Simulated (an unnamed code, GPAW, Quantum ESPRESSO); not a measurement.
# Bands by layer and vacuum level of monolayer T-NiS2

Aim: the bands that angle-resolved photoemission would see on monolayer T-NiS2, and the vacuum level.

Program: unnamed code, Quantum ESPRESSO 7.5 and GPAW 26.7.0. Level of theory: DFT, PBEsol, plane-wave PAW, default files, scalar-relativistic, in the first sound run; inputs show where later runs differ. Results are calculated unless marked as measured.

### 1. Starting point

Symmetry: R-3m, No. 166, trigonal system. The conventional cell has a = 3.313 Å, b = 3.313 Å, c = 18.437 Å, α = 90.00°, β = 90.00°, γ = 120.00°. Ni has 6 S at 2.25 Å nearest. S has 3 Ni at 2.25 Å nearest. Farther neighbours and most contacts between anions are not listed.

As a file:

```cif
data_structure
_symmetry_space_group_name_H-M 'R-3m:H'
_symmetry_Int_Tables_number 166
_cell_length_a 3.3135
_cell_length_b 3.3135
_cell_length_c 18.4375
_cell_angle_alpha 90.000
_cell_angle_beta 90.000
_cell_angle_gamma 120.000
_cell_volume 175.31
loop_
_atom_site_label
_atom_site_type_symbol
_atom_site_symmetry_multiplicity
_atom_site_Wyckoff_symbol
_atom_site_fract_x
_atom_site_fract_y
_atom_site_fract_z
_atom_site_occupancy
Ni1 Ni 3 a 0.00000 0.00000 0.00000 1
S1 S 6 c 0.66667 0.33333 0.73067 1
```

### 2. The crystal that the slab is cut from

The crystal itself, as given and without relaxation, is the reference for what the surface changes.

Input file input.yaml:

```yaml
crystal:
  lattice:
    - [1.6567356038, 0.9565167468, 6.1458196282]
    - [-1.6567356038, 0.9565167468, 6.1458196282]
    - [0.0, -1.9130334937, 6.1458196282]
  atoms:
    - { symbol: Ni, position: [0.0, 0.0, 0.0], spin: 1.0 }
    - { symbol: S, position: [0.3973376, 0.3973376, 0.3973376] }
    - { symbol: S, position: [0.6026624, 0.6026624, 0.6026624] }
magnetization:
  spin_polarized: true
kpoints:
  mp_grid: { grid: [8, 8, 8] }
scf:
  occupations: { method: fermi_dirac, width: 0.02 }
  n_extra_bands: 4
hamiltonian:
  xc: pbesol
  pseudopotentials: { kind: paw }
output:
  forces: true
  stress: true
```

Run with:

```sh
> dft run input.yaml --threads 4 --pin off --max-ram 12288MiB --backend cpu --events-out ev --progress --plain --runs-dir out
```

Numbers of over 12 decimals in the logs are rounded to 6 here.

The log of the run:

```text
Warning: the band count 19 (scf.n_extra_bands) hosts the net moment |M| = 1.0000 μB (N_el = 30) but caps the reachable moment at 2·n_bands − N_el = 8.0000 μB, below the 20 bands that the automatic rule leaves for it — a moment growing past the seed, or the majority channel's smearing tail, pins there with fewer empty majority states than that count leaves; raise or omit scf.n_extra_bands unless the cap is intended
basis.fft_grid_basis auto: the FFT boxes are laid along the combinations [[1, 0, -1], [0, 1, -1], [0, 0, 1]] of the cell's own vectors, 3.313, 3.313 and 6.437 Å long. The dense box has 24×24×45 points. Along the cell's own vectors, as sized, it would have 45×45×45, 3.52 times as many. Of the 12 symmetry operations that the crystal satisfies within crystal.symmetry.tolerance (time reversal apart; of a slab, those that [...]
scf.n_extra_bands = 4 over 15 filled bands (N_el = 30.0): the run solves 19 bands
Engine: dft, aarch64-unknown-linux-gnu
Pseudopotentials: kind: paw
Pseudopotential: Ni, paw, valence charge 18, recommended cutoff 420 eV (normal), Ni.paw
Pseudopotential: S, paw, valence charge 6, recommended cutoff 420 eV (normal), S.paw
Functional definition: PBEsol
  exchange = pbesol_x
  correlation = pbesol_c
Crystal: 3 atoms, lattice volume = 58.436 Å³
Basis set: ecut = 420 eV, 1179 PW (Γ), FFT grids on a1−a3, a2−a3, a3, exchange–correlation on 48×48×90 points (8 copies of the dense FFT grid, shifted against one another)
Bands: 19, of which v1, the nominal top of the filled ones, is band 15 counted from 1 (14 counted from 0)
Symmetry: 12 space group operations
Space group: R-3m (ITA 166), of the structure as read, at distance tolerance 3.9e-5 Å
Magnetic group: BNS 166.97 (UNI 1327), of the structure as read, at distance tolerance 3.9e-5 Å
k-points: 65 of 512
Non-local potential: Ni, projectors of the file, l = 0: 3, l = 1: 2, l = 2: 3, l = 3: 1
Non-local potential: S, projectors of the file, l = 0: 2, l = 1: 2, l = 2: 2
PAW form: soft (Blöchl's): semilocal exchange-correlation on the pseudo side does not see the compensation charge
PAW frozen core: Ni, regenerated for the run's functional, and the local potential with it (the file was generated under x = pbe(κ = 0.804, μ = 0.219515), c = pbe(β = 0.066725))
PAW frozen core: S, regenerated for the run's functional, and the local potential with it (the file was generated under x = pbe(κ = 0.804, μ = 0.219515), c = pbe(β = 0.066725))
PAW one-centre angular grid: Ni, 590 points (default); XC on 64 Gauss nodes
PAW one-centre angular grid: S, 110 points (default); XC on 64 Gauss nodes
Initial density: superposition of atomic densities (chi_scale 0.1, normalization cell, long waves kept (reshape's long-wave potential 0.06 eV rms))
Starting moments: Σ|m| = 1 μB on 1 of 3 sites
Initial wavefunctions: pseudopotential atomic-orbital guess
Functional: x = pbesol(κ = 0.804, μ = 0.123457), c = pbesol(β = 0.046)
SCF iter   1: F=—  HF=-7574.942172 eV  |F-HF|=—  |Δ(HF+E_count)|=         —  Δρ=7.24e-2 (↑7.24e-2 ↓5.40e-2)  dr2=1.10e0  dr2_m=1.72e0  M=0.000 μB ∫|m|=0.148 μB  β_m=0.30  ethr=3.10e-3  ⟨swp⟩=6.1  Hψ=12969  notcnv=0
Mixer restart at iter 1: flushing history
preconditioner: auto → none  [insulator: Δε(μ)=0.488 eV  Ē_g=8.845 eV  σ=0.020 eV  W_gap=1.00  n_scr=16 (ndim 8)  ℏωp=22.8 eV  f_vac=0.146  D(μ)=0.00/eV (n_scr^D=0)  ε∞_Penn≈7.6]
SCF iter   2: F=—  HF=-7574.845041 eV  |F-HF|=—  |Δ(HF+E_count)|=   9.71e-2  Δρ=4.76e-2 (↑4.07e-2 ↓4.76e-2)  dr2=3.68e-1  dr2_m=8.88e-1  M=0.000 μB ∫|m|=0.121 μB  β_m=0.55  ethr=3.10e-3  ⟨swp⟩=2.4  Hψ=4191  notcnv=0
SCF iter   3: F=—  HF=-7576.195385 eV  |F-HF|=—  |Δ(HF+E_count)|=    1.35e0  Δρ=5.28e-2 (↑5.28e-2 ↓3.09e-2)  dr2=2.79e0  dr2_m=6.78e-2  M=0.000 μB ∫|m|=0.052 μB  β_m=0.42  ethr=1.23e-3  ⟨swp⟩=4.7  Hψ=6433  notcnv=0
SCF iter   4: F=—  HF=-7575.585668 eV  |F-HF|=—  |Δ(HF+E_count)|=   6.10e-1  Δρ=2.19e-2 (↑9.00e-3 ↓2.19e-2)  dr2=4.85e-1  dr2_m=2.30e-2  M=-0.000 μB ∫|m|=0.035 μB  β_m=0.35  ethr=1.23e-3  ⟨swp⟩=3.0  Hψ=6476  notcnv=0
SCF iter   5: F=—  HF=-7575.613163 eV  |F-HF|=—  |Δ(HF+E_count)|=   2.75e-2  Δρ=7.05e-3 (↑2.72e-3 ↓7.05e-3)  dr2=4.11e-2  dr2_m=2.76e-3  M=-0.000 μB ∫|m|=0.020 μB  β_m=0.67  ethr=1.23e-3  ⟨swp⟩=2.0  Hψ=4054  notcnv=0
SCF iter   6: F=—  HF=-7575.625167 eV  |F-HF|=—  |Δ(HF+E_count)|=   1.20e-2  Δρ=1.18e-3 (↑8.18e-4 ↓1.18e-3)  dr2=1.45e-3  dr2_m=2.02e-5  M=-0.000 μB ∫|m|=0.003 μB  β_m=0.59  ethr=1.37e-4  ⟨swp⟩=2.3  Hψ=3903  notcnv=0
SCF iter   7: F=—  HF=-7575.624966 eV  |F-HF|=—  |Δ(HF+E_count)|=   2.00e-4  Δρ=1.61e-4 (↑1.61e-4 ↓1.02e-4)  dr2=2.43e-5  dr2_m=2.13e-6  M=-0.000 μB ∫|m|=0.001 μB  β_m=0.77  ethr=4.84e-6  ⟨swp⟩=2.2  Hψ=4361  notcnv=0
SCF iter   8: F=—  HF=-7575.624961 eV  |F-HF|=—  |Δ(HF+E_count)|=   4.92e-6  Δρ=7.88e-5 (↑7.88e-5 ↓2.93e-5)  dr2=5.53e-6  dr2_m=4.83e-7  M=-0.000 μB ∫|m|=0.000 μB  β_m=0.79  ethr=8.10e-8  ⟨swp⟩=2.3  Hψ=3715  notcnv=0
SCF iter   9: F=—  HF=-7575.624961 eV  |F-HF|=—  |Δ(HF+E_count)|=   3.89e-7  Δρ=2.17e-5 (↑2.17e-5 ↓1.15e-5)  dr2=5.25e-7  dr2_m=1.92e-8  M=-0.000 μB ∫|m|=0.000 μB  β_m=0.83  ethr=1.84e-8  ⟨swp⟩=2.0  Hψ=3410  notcnv=0
SCF iter  10: F=—  HF=-7575.624961 eV  |F-HF|=—  |Δ(HF+E_count)|=   1.42e-7  Δρ=7.76e-6 (↑7.76e-6 ↓6.12e-6)  dr2=9.19e-8  dr2_m=5.92e-10  M=-0.000 μB ∫|m|=0.000 μB  β_m=0.91  ethr=1.75e-9  ⟨swp⟩=2.2  Hψ=3164  notcnv=0
SCF iter  11: F=—  HF=-7575.624961 eV  |F-HF|=—  |Δ(HF+E_count)|=   1.65e-8  Δρ=1.20e-6 (↑9.51e-7 ↓1.20e-6)  dr2=2.21e-9  dr2_m=1.08e-11  M=-0.000 μB ∫|m|=0.000 μB  β_m=0.82  ethr=3.06e-10  ⟨swp⟩=2.1  Hψ=3467  notcnv=0
SCF iter  12: F=-7575.624961 eV  HF=-7575.624961 eV  |F-HF|=1.05e-10  |Δ(HF+E_count)|=  2.18e-11  Δρ=2.54e-7 (↑2.25e-7 ↓2.54e-7)  dr2=1.05e-10  dr2_m=1.27e-12  M=-0.000 μB ∫|m|=0.000 μB  ethr=7.36e-12  ⟨swp⟩=1.3  Hψ=6700  notcnv=0
SCF 1 converged in 12 iterations: F = -7575.624961 eV  dr2 = 1.05e-10
  greatest PAW one-centre occupation: 1.000 electrons in one spin orbital (limit 2), on the Ni atom at site 0 (counted from 0), in its partial waves of l = 1
WARN: the starting moments were not kept: the SCF closed with an absolute magnetisation of 1.2e-6 μB, where they sum to 1 μB in size (1 site). That is at most 0.1 of that sum. Measured as dr2_m measures the in/out step, that magnetisation stands 3.4e-13 eV from none, at or under the dr2_threshold of 1.0e-7 eV: it is no larger than a step whose dr2_m would equal this threshold. The system may hold no moment; this SCF  [...]
SCF converged after 12 iterations
Magnetization: -0.0000 μB (15.0000 up, 15.0000 down)
Absolute magnetization: 0.0000 μB (∫|ρ↑−ρ↓|, with the PAW one-centre terms)
Spin contamination: 0.0000 ħ² per cell (⟨S²⟩ above its minimum at these occupations)
Per-site moments (μB) at R_I (Å): [(1.750983081566002e-7, 0.927187), (-2.1982070994988094e-8, 0.927187), (-2.198207112100303e-8, 0.927187)]
Free energy (F): -7575.624961 eV
Harris-Foulkes:  -7575.624961 eV  (|F-HF|=1.05e-10)
Internal energy: -7575.624948 eV  (E = F + TS)
E sigma→0 (E₀):  -7575.624954 eV
Entropy (-TS):   -0.000014 eV (-0.005 meV/atom)
Fermi energy:    6.680960 eV
--- Per-component energies (eV) ---
  E_band       = -505.055562
  E_kinetic    = 493.850164
  E_local      = -6799.046999  (includes V_loc(G=0)·N_el)
  E_nonlocal   = 688.924452
  E_hartree    = 2959.831260
  E_xc         = -276.284327
  E_vxc        = -283.495277  (∫ρ·V_xc dr)
  E_paw        = -2758.591347  (= ΣΔE_a)
  E_vpaw       = -524.949933  (= ΣTr[D̂ρ^β])
  E_aug_tail   = 0.000509  (compensation charges beyond the density's cutoff)
  E_ewald      = -1884.629846
  E_core_change = 0.321187  (= ΣΔE_core)
  E_smearing   = -0.000014  (= −TS)
  E_closure    = 0.000000  (closes the sum)
  Σ components = -7575.624961   (vs F -7575.624961, Δ=0.00e0)
--- Forces (eV/Å), atoms counted from 1 ---
  atom   1  Ni     0.00000000     0.00000000    -0.00000000
  atom   2  S     -0.00000000     0.00000000    -0.36010151
  atom   3  S      0.00000000    -0.00000000     0.36010151
  max |Σ_I F_I| component: 2.93e-30 eV/Å
--- Stress (GPa, compression-positive) ---
       -1.963936      -0.000000      -0.000000
       -0.000000      -1.963936       0.000000
       -0.000000       0.000000      -2.539893
  P = ⅓ Tr σ = -2.1559 GPa (-21.559 kbar)
```

Elapsed: 3.2 s, on 4 threads of Arm Neoverse V1, shared host; peak memory 0.45 GiB; 12 s of CPU time.

In the SCF lines HF is the Harris–Foulkes energy and dr2 the Hartree energy of the density residual, in eV; the loop may stop once dr2 is under the threshold and the program's other checks hold. Hψ counts applications of the Hamiltonian.

This step gave:

```
free energy         : -7575.6250 eV
Fermi energy        : 6.681 eV
gap by band count   : 0.2745 eV
symmetry operations : 12
pressure            : -2.156 GPa
```

The starting moments died away, so the state found is non-magnetic.

### 3. Relaxing the atoms

System of this step: NiS2. The cell holds 3 atoms: 2 S and 1 Ni. Cell: a = 3.313 Å, b = 3.313 Å, c = 17.360 Å, α = 90.0°, β = 90.0°, γ = 120.0°. It derives from NiS2. How the cell was made: sheets cut from a layered crystal; 1 sheet. Regions: L1, 1 atom (1 S); L2, 1 atom (1 Ni); L3, 1 atom (1 S). Vacuum lies along c.

The cut or typed positions aren't at rest, and spectra shift with geometry, so the relaxation comes first. A dispersion term is on.

Input file input.yaml:

```yaml
crystal:
  lattice:
    - [3.313471208, 0.0, 0.0]
    - [-1.656735604, 2.86955024, 0.0]
    - [0.0, 0.0, 17.3601520702]
  atoms:
    - { symbol: S, position: [0.0, 0.0, 0.567976135] }
    - { symbol: Ni, position: [0.666666667, 0.333333333, 0.5], spin: 1.0 }
    - { symbol: S, position: [0.333333333, 0.666666667, 0.432023865] }
magnetization:
  spin_polarized: true
kpoints:
  mp_grid: { grid: [6, 6, 1] }
scf:
  occupations: { method: fermi_dirac, width: 0.02 }
  n_extra_bands: 8
hamiltonian:
  xc: pbesol
  pseudopotentials: { kind: paw }
  dispersion: d3bj
output:
  forces: true
  write_potential: true
  volumetric_format: []
relax:
  f_tol: 0.03
  max_steps: 45
  cell: { fix: [c, alpha, beta] }
```

The log of the run:

```text
[...]
Crystal: 3 atoms, lattice volume = 165.063 Å³
Basis set: ecut = 420 eV, 3311 PW (Γ), exchange–correlation on 48×48×240 points (8 copies of the dense FFT grid, shifted against one another)
Bands: 23, of which v1, the nominal top of the filled ones, is band 15 counted from 1 (14 counted from 0)
Symmetry: 12 space group operations
[...]
k-points: 7 of 36
[...]
Starting moments: Σ|m| = 1 μB on 1 of 3 sites
[...]
SCF iter   1: F=—  HF=-7575.267836 eV  |F-HF|=—  |Δ(HF+E_count)|=         —  Δρ=3.84e-2 (↑3.84e-2 ↓2.09e-2)  dr2=1.42e0  dr2_m=6.95e-1  M=0.000 μB ∫|m|=0.748 μB  β_m=0.30  ethr=3.10e-3  ⟨swp⟩=10.1  Hψ=2101  notcnv=0  defer=2
[...]
SCF iter  14: F=-7576.104978 eV  HF=-7576.104978 eV  |F-HF|=9.19e-11  |Δ(HF+E_count)|=  1.67e-10  Δρ=1.47e-7 (↑1.23e-7 ↓1.47e-7)  dr2=1.06e-10  dr2_m=1.18e-12  M=0.000 μB ∫|m|=0.000 μB  ethr=1.00e-12  ⟨swp⟩=5.6  Hψ=1753  notcnv=0
[...]
SCF 1 converged in 14 iterations: F = -7576.104978 eV  dr2 = 1.06e-10
[...]
relax step   1: F+E_penalty+E_count = -7576.10497769 eV  Δ(F+E_penalty+E_count) = +0.000e0 eV  max|allowed force component| = 4.066e-1 eV/Å  Δτ_max = 0.0000 Å  P = -1.129 GPa  Ω = 165.063 Å³  fix = [c, alpha, beta]  reactions: c -0.937 GPa  (14 SCF iters, dr2 threshold 1.00e-7 eV, accepted)
Crystal: 3 atoms, lattice volume = 163.484 Å³
Basis set: ecut = 420 eV, 3275 PW (Γ), exchange–correlation on 48×48×240 points (8 copies of the dense FFT grid, shifted against one another)
[...]
Starting moments: Σ|m| = 1 μB on 1 of 3 sites; this step starts from the density that it was given
[...]
iter 1 solved again at ethr=2.11e-5 eV; its pass at ethr=3.10e-3 eV (dr2=6.33e-3 eV) is discarded
[...]
SCF iter   9: F=-7576.121318 eV  HF=-7576.121318 eV  |F-HF|=9.75e-8  |Δ(HF+E_count)|=   2.71e-8  Δρ=4.32e-6 (↑4.32e-6 ↓4.27e-6)  dr2=1.03e-7  dr2_m=7.65e-12  M=0.000 μB ∫|m|=0.000 μB  ethr=9.08e-12  ⟨swp⟩=6.4  Hψ=1936  notcnv=0
the starting moments were not kept: the SCF closed with an absolute magnetisation of 3.3e-6 μB, where they sum to 1 μB in size (1 site). That is at most 0.1 of that sum. Measured as dr2_m measures the in/out step, that magnetisation stands 3.0e-12 eV from none, at or under the dr2_threshold of 3.0e-7 eV: it is no larger than a step whose dr2_m would equal this threshold.
SCF 2 converged in 9 iterations: F = -7576.121318 eV  dr2 = 1.03e-7
relax step   2: F+E_penalty+E_count = -7576.12131771 eV  Δ(F+E_penalty+E_count) = -1.634e-2 eV  max|allowed force component| = 1.554e-1 eV/Å  Δτ_max = 0.0133 Å  P = -0.481 GPa  Ω = 163.484 Å³  energy of the carried Pulay correction = +6.692e-5 eV  fix = [c, alpha, beta]  reactions: c -0.362 GPa  (9 SCF iters, dr2 threshold 3.00e-7 eV, accepted)
Crystal: 3 atoms, lattice volume = 161.961 Å³
Basis set: ecut = 420 eV, 3227 PW (Γ), exchange–correlation on 48×48×240 points (8 copies of the dense FFT grid, shifted against one another)
[...]
SCF iter   9: F=-7576.124683 eV  HF=-7576.124683 eV  |F-HF|=9.60e-10  |Δ(HF+E_count)|=   1.08e-7  Δρ=4.79e-7 (↑4.79e-7 ↓3.88e-7)  dr2=1.01e-9  dr2_m=9.31e-12  M=0.000 μB ∫|m|=0.000 μB  ethr=1.03e-10  ⟨swp⟩=7.3  Hψ=2105  notcnv=0
[...]
SCF 3 converged in 9 iterations: F = -7576.124683 eV  dr2 = 1.01e-9
relax step   3: F+E_penalty+E_count = -7576.12468276 eV  Δ(F+E_penalty+E_count) = -3.365e-3 eV  max|allowed force component| = 1.184e-2 eV/Å  Δτ_max = 0.0057 Å  P = +0.026 GPa  Ω = 161.961 Å³  energy of the carried Pulay correction = +1.321e-4 eV  fix = [c, alpha, beta]  reactions: c +0.021 GPa  (9 SCF iters, dr2 threshold 3.00e-7 eV, accepted)
[...]
SCF iter   1: F=—  HF=-7576.124578 eV  |F-HF|=—  |Δ(HF+E_count)|=         —  Δρ=8.05e-6 (↑8.05e-6 ↓7.98e-6)  dr2=1.89e-7  dr2_m=1.20e-11  M=0.000 μB ∫|m|=0.000 μB  β_m=0.65  ethr=9.17e-7  ⟨swp⟩=3.8  Hψ=3097  notcnv=0
eigensolver tolerance schedule: the retry pair's looser diagonalisation over-reported the residual by 1457.93 of it (diagonalisation noise at 0.76 of the residual, at the tolerance the schedule requests for it); recorded, not acted on — ethr = c·dr2/N_el stays at c = 1.0e-1
[...]
SCF iter   2: F=—  HF=-7576.124542 eV  |F-HF|=—  |Δ(HF+E_count)|=   3.56e-5  Δρ=1.13e-5 (↑1.12e-5 ↓1.13e-5)  dr2=6.73e-7  dr2_m=4.17e-12  M=0.000 μB ∫|m|=0.000 μB  β_m=0.30  ethr=6.29e-10  ⟨swp⟩=3.4  Hψ=706  notcnv=0
[...]
SCF iter   8: F=-7576.124542 eV  HF=-7576.124542 eV  |F-HF|=2.46e-11  |Δ(HF+E_count)|=  3.91e-11  Δρ=5.35e-8 (↑5.35e-8 ↓5.22e-8)  dr2=2.25e-11  dr2_m=6.42e-15  M=-0.000 μB ∫|m|=0.000 μB  ethr=1.00e-12  ⟨swp⟩=7.6  Hψ=1835  notcnv=0
[...]
SCF 4 converged in 8 iterations: F = -7576.124542 eV  dr2 = 2.25e-11
relax step   4: F+E_penalty+E_count = -7576.12454237 eV  Δ(F+E_penalty+E_count) = +1.404e-4 eV  max|allowed force component| = 1.198e-2 eV/Å  Δτ_max = 0.0000 Å  P = +0.026 GPa  Ω = 161.961 Å³  fix = [c, alpha, beta]  reactions: c +0.021 GPa  stress off target by 2.87e-2 GPa on what of the cell is left free  SCF on the basis re-selected at this cell (its energy is not comparable with the rows above)  (8 SCF iters)
basis re-selected at this cell: Δ(F+E_penalty+E_count) = +1.404e-4 eV, ΔP = +0.000 GPa vs the last step (what re-selecting the basis moved, of the pressure what is left beyond the Pulay correction that the steps carried, after the strain that the cell walked since its last selection, with what the two solves' SCF thresholds leave and, on support functions, any second-order correction that the steps lacked; it is no m [...]
WARN: The input density's exchange-correlation potential varies sharply where the density is thin. Do not read a vacuum level from v_tot or v_xc, or from such a field of the output density. On a cell that repeats whose density bears no net charge and no dipole along the vacuum's axis use v_es (v_loc + v_h of the components); under efield.dipole_correction with no amplitude use v_es + v_field, which holds any external [...]
SCF converged after 8 iterations
Magnetization: -0.0000 μB (15.0000 up, 15.0000 down)
Absolute magnetization: 0.0000 μB (∫|ρ↑−ρ↓|, with the PAW one-centre terms)
[...]
Per-site moments (μB) at R_I (Å): [(-4.55713226836057e-9, 0.916722), (1.1366611889630367e-8, 0.916722), (-4.557132406168523e-9, 0.916722)]
Free energy (F): -7576.124542 eV
[...]
Internal energy: -7576.124542 eV  (E = F + TS)
E sigma→0 (E₀):  -7576.124542 eV
Fermi energy:    -0.919559 eV
[...]
--- Forces (eV/Å), atoms counted from 1 ---
  atom   1  S     -0.00000000     0.00000000     0.01197768
  atom   2  Ni     0.00000000    -0.00000000     0.00000000
  atom   3  S      0.00000000     0.00000000    -0.01197768
  max |Σ_I F_I| component: 6.73e-29 eV/Å
--- Stress (GPa, compression-positive) ---
        0.028657       0.000000       0.000000
        0.000000       0.028657       0.000000
        0.000000       0.000000       0.020854
  P = ⅓ Tr σ = 0.0261 GPa (0.261 kbar)
--- Band table (eV; the first three rows and the last of 14) ---
  k-point 0 ↑: bands = [... 11 lower, -2.7641, -2.1785, -1.2784, -1.2784, 0.6605, 0.6605, 3.8728, 4.0528, ... 4 higher]
  k-point 1 ↑: bands = [... 11 lower, -3.1672, -2.1380, -1.7234, -1.6604, -0.5108, 0.4864, 4.3819, 4.5567, ... 4 higher]
  k-point 2 ↑: bands = [... 11 lower, -3.5637, -3.1173, -2.6668, -2.3982, -0.3435, 0.4221, 4.2623, 5.4083, ... 4 higher]
  k-point 6 ↓: bands = [... 11 lower, -4.5033, -3.7290, -2.8361, -2.8361, -0.4973, -0.4973, 5.6138, 7.3324, ... 4 higher]
--- Relaxed structure (3 steps of the walk, 3 accepted, 1 SCFs on fresh bases) ---
  F+E_penalty+E_count = -7576.12454237 eV   max|allowed force component| = 1.198e-2 eV/Å   (the final SCF, on the basis selected at the relaxed cell)
  cell:  # Å, volume = 161.9607 Å³
    - [3.282183, 0, 0]
    - [-1.641091, 2.842454, 0]
    - [0, 0, 17.3601520702]
  atoms:
    - { symbol: S, position: [-7.373868735572454e-19, 0, 0.566878] }
    - { symbol: Ni, position: [0.666667, 0.333333, 0.500000] }
    - { symbol: S, position: [0.333333, 0.666667, 0.433122] }
```

It took 5.2 s on 4 threads; peak memory 0.45 GiB; 19 s of CPU time.

The steps of the relaxation:

```tsv
step	energy less that of the first step (eV)	largest force component (eV/Å)	pressure (GPa)	volume (Å³)
1	0.0000	0.4066	-1.13	165.06
2	-0.0163	0.1554	-0.48	163.48
3	-0.0197	0.0118	0.03	161.96
4*	-0.0196	0.0120	0.03	161.96
```

Relaxation steps marked * repeat the geometry before them on a plane-wave basis chosen anew for their cell, so energy and pressure can jump there.

The run keeps the 12 symmetry operations that it works with, so distortions that break them were not tested.

```tsv
cell as run	before	after	change
a (Å)	3.313	3.282	-0.9 %
b (Å)	3.313	3.282	-0.9 %
```

The atoms that moved most (Å, along periodic axes as changes of fractional coordinates times the final cell, across vacuum about the mean position):

```tsv
atom	dx	dy	dz	length
S1	0.000	0.000	-0.019	0.019
S3	0.000	0.000	0.019	0.019
```

The relaxed structure:

```xyz
3
Lattice="3.2822 0.0000 0.0000 -1.6411 2.8425 0.0000 0.0000 0.0000 17.3602" Properties=species:S:1:pos:R:3
S     0.0000    0.0000    9.8411
Ni    1.6411    0.9475    8.6801
S     0.0000    1.8950    7.5191
```

A gap read on the k-mesh alone can miss the band edges.

This step gave:

- free energy: -7576.1245 eV
- Fermi energy: -0.9196 eV
- pressure: 0.02606 GPa
- gap on the k-mesh: 0.7630 eV
- ionisation potential, upper face: 5.698 eV
- upper vacuum level less the lowest empty level (Kohn–Sham affinity): 4.935 eV
- ionisation potential, lower face: 5.698 eV

The relaxation ends with a largest force component of 0.012 eV/Å. The starting moments have collapsed: the run ends non-magnetic.

(Part 1 of 8 ends here.)

[Logs are printed without paths, hosts, clocks, repeated set-up lines and the standing remarks that a program may print on its own settings, such as how far it seeks lower states.]

[Hosts, paths, dates, database ids (printed as entryN), source tags and the programs' standing remarks are cut or masked in the printed files.]

[Maps of the electrostatic potential energy from the unnamed code leave out the sawtooth potential of an applied field or a dipole correction, so their vacuum need not be flat; work functions include it.]
